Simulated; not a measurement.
# H_i (4-fold void) in MgS (F-43m), charge +1, part 2 of 2

How does the lattice of MgS (F-43m) respond to H_i (4-fold void) at charge +1, and which states lie at the filling edge? The model is a cell of 54 host atoms with 1 H put in.

Plane-wave PAW DFT, PBEsol; relaxation and single points of a defect supercell at fixed charge in a uniform background.

So far. Step 2 (Relaxing the atoms, PBEsol): Among the atoms that came to bonding distance: S24–H55 1.37 Å (from 2.83).

## Step 3: Single point

Level of this step: plane-wave PAW DFT, PBEsol; single point of a charged defect supercell on the structure relaxed with PBEsol.

The relaxed structure is kept and the sampling changed to a 2×2×2 shifted mesh. This run also reports how far each state near the gap is spread.

The sampling is now a 2×2×2 shifted mesh.

qp1.point/input.yaml reads:

```yaml
crystal:
  checkpoint: "../qp1.relax_smeared.run"
  host: checkpoint
total_charge: 1
basis:
  ecutwfc: 340
  xc_grid: 2
hamiltonian:
  xc: pbesol
kpoints:
  mp_grid: { grid: [2, 2, 2], shift: [0.5, 0.5, 0.5] }
scf:
  occupations: { method: fermi_dirac, width: 0.01 }
  max_iter: 100
output:
  forces: true
  eigenvalues: true
  charged_corrections:
    epsilon: 4.14
    static_epsilon: 6.69
    defect_position: [0.25, 0.25, 0.916667]
  eigenstates: { localisation: true }
  populations: true
  band_densities: [{ bands: [v1, v1] }, { bands: [c1, c1] }]
  write_density: true
  write_potential: true
  volumetric_format: npy
  elf: true
checkpoint:
  read: "../qp1.relax_smeared.run"
  write: "../qp1.point.run"
  compress: false
  write_wavefunctions: false
  write_every: 100000
```

Command:

```bash
dft run input.yaml --threads 4 --pin off --max-ram 7536MiB --backend cpu --events-out ev --progress --plain --runs-dir out
```

Numbers of over 12 decimals in the logs are rounded to 6 here.

What it wrote:

```text
[...]
crystal.checkpoint: the structure is that of <dir>, a `relax` run, at its step 20: its result, under pbesol at a charge of 1 e; 55 atoms read, 0 with a starting moment; crystal.structure_sha256 for this input is
[...]
Crystal: 55 atoms, lattice volume = 1218.435 Å³
Basis set: ecut = 340 eV, 17261 PW (Γ), exchange–correlation on 150×150×150 points (8 copies of the dense FFT grid, shifted against one another)
Bands: 271, of which v1, the nominal top of the filled ones, is band 216 counted from 1 (215 counted from 0)
Symmetry: 1 space group operations
[...]
k-points: 4 of 8 (time reversal used)
[...]
iter 1 solved again at ethr=2.22e-5 eV; its pass at ethr=3.10e-3 eV (dr2=9.58e-2 eV) is discarded
[...]
SCF iter   6: F=-75612.918495 eV  HF=-75612.918495 eV  |F-HF|=6.22e-8  |Δ(HF+E_count)|=   4.04e-6  Δρ=2.37e-6  dr2=7.56e-8  ethr=2.31e-11  ⟨swp⟩=15.8  Hψ=9358  notcnv=0
SCF 1 converged in 6 iterations: F = -75612.918495 eV  dr2 = 7.56e-8
[...]
SCF converged after 6 iterations
Free energy (F): -75612.918495 eV
[...]
Internal energy: -75612.918495 eV  (E = F + TS)
E sigma→0 (E₀):  -75612.918495 eV
Fermi energy:    4.902762 eV
[...]
--- Forces (eV/Å), atoms counted from 1 ---
  atom   1  Mg    -0.00004254     0.00001425     0.00290514
  atom   2  S      0.00829817    -0.03078176    -0.00845314
  [... 4 atoms left out ...]
  atom   7  Mg    -0.00281907     0.00022006    -0.00058228
  [... 4 atoms left out ...]
  atom  12  S      0.00869487    -0.00859868    -0.03064174
  [... 6 atoms left out ...]
  atom  19  Mg    -0.01509062    -0.00103727     0.01509995
  atom  20  S      0.01421933    -0.00424263     0.00430635
  [... 3 atoms left out ...]
  atom  24  S     -0.16423994     0.16359209     0.16334760
  atom  25  Mg    -0.00588941    -0.00117206    -0.00166379
  [... 3 atoms left out ...]
  atom  29  Mg    -0.01534029     0.01551598    -0.00093615
  atom  30  S      0.01366838     0.00342793    -0.00441748
  [... 24 atoms left out ...]
  atom  55  H      0.08324402    -0.08413460    -0.08379693
  max |Σ_I F_I| component: 3.14e-5 eV/Å
--- Charged-cell corrections in eV (Makov–Payne, q = +1.000 e, ε = 4.140 of the electrons, 6.690 with the ions) ---
[...]
E_corr1          = +0.470284  (monopole, q²α_M/2εL)
  F Makov-Payne    = n/a  (the rows are of the electrons' constant alone; dft place-levels tells what screens the charge)
[...]
--- Band table (eV) ---
[...]
[... further k-points left out ...]
--- Löwdin populations: 55 sites ---
  site symbol       q [e]
     0     Mg      8.5898
     1      S      7.2705
  [... 4 atoms left out ...]
     6     Mg      8.5898
  [... 4 atoms left out ...]
    11      S      7.2706
  [... 6 atoms left out ...]
    18     Mg      8.5866
    19      S      7.2726
  [... 3 atoms left out ...]
    23      S      6.7732
    24     Mg      8.5883
  [... 3 atoms left out ...]
    28     Mg      8.5866
    29      S      7.2726
  [... 24 atoms left out ...]
    54      H      0.8584
  spilling = 0.007779 (of n_electrons = 432.000000)
--- Band densities, each state counted as filled ---
  window                                       electrons  max residual (eV)  cut levels
  bands: [v1, v1]                               2.000000             2.2e-9           0
  bands: [c1, c1]                               2.000000             2.6e-4           0
```

Wall time 26 s (4 threads of Intel Xeon 6975P-C (Granite Rapids), shared host); peak memory 4.4 GiB; 97 s of CPU time.

In the SCF lines HF is the Harris–Foulkes energy and dr2 the Hartree energy of the density residual, in eV; the loop may stop once dr2 is under the threshold and the program's other checks hold. Hψ counts applications of the Hamiltonian.

Under PBEsol at a 2×2×2 shifted mesh the largest force component on this structure is 0.16 eV/Å, so it isn't at rest in these settings.

States next to the filling edge at the first k-point, on the run's own zero (eigenstates.tsv). The participation number counts the atoms that a state is spread over, of 55; bands count from 0.

```csv
spin,band,energy (eV),occupation,participation,largest share on,share
both,210,2.894,2.00,25.9,S34,0.09
both,211,2.899,2.00,28.9,S46,0.06
both,212,2.960,2.00,32.7,S38,0.05
both,213,2.964,2.00,32.1,S8,0.05
both,214,3.119,2.00,28.5,S8,0.06
both,215,3.121,2.00,27.5,S26,0.06
both,216,6.679,0.00,24.9,Mg41,0.12
both,217,7.022,0.00,16.5,Mg41,0.15
both,218,7.397,0.00,44.4,Mg41,0.07
both,219,7.449,0.00,49.6,Mg29,0.03
both,220,7.480,0.00,51.2,Mg33,0.03
```

Under PBEsol at the first k-point of a 2×2×2 shifted mesh, the highest filled state is spread over 27 of 55 atoms, and the lowest empty one, 3.56 eV above it, is spread over 25 of 55 atoms.

Löwdin populations of the atoms near the centre, and their excess over far atoms of the same element, which can also hold differences between inequivalent host sites (the log counts sites from 0):

```csv
atom,distance from the centre (Å),electrons,excess
H55,2.27,0.858,-
Mg7,2.46,8.590,0.000
Mg25,2.50,8.588,-0.001
Mg19,2.51,8.587,-0.003
Mg29,2.52,8.587,-0.003
S24,2.60,6.773,-0.500
S2,2.81,7.270,-0.002
S12,2.81,7.271,-0.002
```

Smooth density of the highest filled band in the bc plane at fractional x = 0.250, through the centre, with atoms of H within 0.45 Å of it.

Values in units of 1e-3 Å⁻³, 13 rows by 16 columns, each cell a mean:
```
0.3 0.3 0.1 0.0 0.1 0.6 1.0 0.4 0.0 0.0 0.4 1.1 0.7 0.1 0.0 0.1
0.1 0.1 0.1 0.0 0.0 0.1 0.2 0.3 0.1 0.0 0.0 0.1 0.3 0.2 0.0 0.0
0.1 0.1 0.4 0.1 0.1 0.1 0.2 0.5 0.4 0.1 0.2 0.1 0.4 0.5 0.2 0.2
0.6 0.3 0.1 0.1 0.2 0.7 0.3 0.1 0.1 0.1 0.8 1.0 0.2 0.1 0.1 0.3
0.4 0.4 0.1 0.0 0.1 0.4 0.5 0.2 0.0 0.0 0.4 1.0 0.5 0.1 0.0 0.1
0.1 0.2 0.2 0.0 0.0 0.0 0.1 0.2 0.1 0.0 0.0 0.2 0.4 0.2 0.0 0.0
0.1 0.3 0.6 0.2 0.1 0.2 0.2 0.5 0.3 0.0 0.1 0.2 1.0 1.1 0.3 0.1
0.8 0.2 0.3 0.3 0.6 1.8 0.8 0.2 0.2 0.1 0.6 0.5 0.3 0.7 0.3 0.5
1.3 0.6 0.1 0.1 0.4 2.2 2.1 0.4 0.1 0.1 0.6 1.2 0.3 0.1 0.1 0.4
0.2 0.2 0.1 0.0 0.0 0.2 0.4 0.2 0.1 0.0 0.1 0.2 0.1 0.0 0.0 0.0
0.0 0.2 0.4 0.1 0.1 0.1 0.4 0.9 0.5 0.1 0.1 0.1 0.3 0.3 0.1 0.0
0.2 0.1 0.5 0.3 0.4 0.9 0.3 0.7 0.8 0.2 0.9 0.6 0.2 0.4 0.2 0.2
0.8 0.3 0.1 0.1 0.6 2.6 1.9 0.3 0.2 0.2 1.8 2.8 0.7 0.1 0.1 0.3
```
Columns run along b (12.0 Å), rows up along c (12.0 Å). Atoms in or near the plane, at fractional coordinates: H at (0.14, 0.81).

Smooth density of the lowest empty band in the bc plane at fractional x = 0.250, through the centre, with atoms of H within 0.45 Å of it.

Ten steps, logarithmic in the rise over the least value, from '0' (0.00 Å⁻³) to '9' (0.16 Å⁻³), each cell a mean:
```
1110000001000001111111100000111111
1111111111100000111111110000111111
1234432111000000011111111000011111
1247875211000000001111111000001111
1136997421000000000111111000000111
1113677521000000000001111000000011
1111234321100000000000000000000011
0011111111110011111111000001111111
1111111111111111111111100001111111
1100111111111111111111110000111111
1100001111111000011111100000011111
1100000011110000001111100000001111
1000000000100000000011100000000011
0000000000000000000000000000000000
0000110000000000000010000000000000
0001111111100000111111100000111110
1001111111110000111111110001111111
1000111111110000011111111001111111
1000011111110000001111111000111111
1000000111110000000111110000001111
1100000011110000000001110000000111
1100000000000000000000000000000111
0000000000000000000000000000000111
1000000000000000111110000000011111
```
Columns run along b (12.0 Å), rows up along c (12.0 Å). Atoms in or near the plane, at fractional coordinates: H at (0.14, 0.81).

ELF in the bc plane at fractional x = 0.250, through the centre, with atoms of H within 0.45 Å of it. It is the smooth field of the valence electrons, not physical close to the nuclei.

Ten even steps from '0' (0.01) to '9' (0.98), each cell a mean:
```
0000000000000000000000000000000000
0001000000000000000000000000000000
0134321000000000000000000000000000
0158984100000011110000000111100000
0037998410000012221000000112210000
0012688510000001111000000011111000
0000123210000000010000000000010000
0000000000000000000000000000000000
0000000000000000000000000000000000
0000000000000000000000000000000000
0001000000000001000000000110000000
0011111000000011110000000122100000
0001221000000012221000000122210000
0000111100000001111000000011211000
0000000000000000000000000000010000
0000000000000000000000000000000000
0000000000000000000000000000000000
0000000000000000000000000000000000
0001100000000001000000000010000000
0011111000000011110000000111110000
0001221100000012221000000112210000
0000111100000001111000000011110000
0000000000000000000000000000000000
0000000000000000000000000000000000
```
Columns run along b (12.0 Å), rows up along c (12.0 Å). Atoms in or near the plane, at fractional coordinates: H at (0.14, 0.81).

From the caveats of place-levels on the PBEsol run of this state at a 2×2×2 shifted mesh, each cut to its opening words:

- charge +1: it parts from the run at its places by a charge that spreads by about 3.4 Å along one vector (1.7 Å or more is wide), by its potential at epsilon 4.14, taken [...]
- charge +1: the far atoms show a dipole or second moment of the defect's charge, for which the correction takes or leaves out 0.192 eV: further moments aren't read, and [...]
- charge +1: its displacements don't fall off away from the defect: farther atoms stand 0.02 Å off the host's places

## Step 4: Summary of results

```
charge                                                                 : +1
total moment                                                           : none, the run has no spin polarisation
energy gained in the first finished relaxation of this state as set up : 2.98 eV, from the start as set up
largest displacement from the places given at the start                : 2.27 Å
neighbours of H55                                                      : S 1.37, Mg 2.64, Mg 2.65, Mg 2.65, S 2.77, S 2.77, S 2.77 Å
highest filled state at the first k-point                              : spread over 27 of 55 atoms
lowest empty state at the first k-point                                : 3.56 eV above it, spread over 25 of 55 atoms
```

What this shows: At charge +1 the cell relaxes by 2.98 eV from its start (a figure that depends in part on that start) in its first finished relaxation; after the last one (PBEsol) atoms stand up to 2.27 Å from the places given at the start; at the first k-point the highest filled state is spread over 27 of 55 atoms and the lowest empty one lies 3.56 eV above it. place-levels (PBEsol) holds charge +1 at 0 μB. The energy fell by 2.980 eV from the randomly displaced start; against the sites as typed, H55 ends farthest off, by 2.27 Å, once the mean shift is taken out. H55 ends 2.27 Å from where it was put, so the defect's name tells the start alone. Against a neutral run at the same places, place-levels reads the difference in charge as wide (3.37 Å where it is widest against the cell, wide from 1.70 Å); the carrier so read can be that of either run. Limits: PBEsol makes the gap too small and tends to spread out bound carriers; force components of up to 0.16 eV/Å remain in a run at the final settings.

[Logs are printed without paths, hosts, clocks, repeated set-up lines and the standing remarks that a program may print on its own settings, such as how far it seeks lower states.]

[Hosts, paths, dates, database ids (printed as entryN), source tags and the programs' standing remarks are cut or masked in the printed files.]

[A defect's name tells the site on which it was built; relaxed atoms can leave that site.]

[For some hosts the program warned that the k-mesh of the response run may be too coarse for force constants and the static dielectric constant; such warnings are not shown here.]
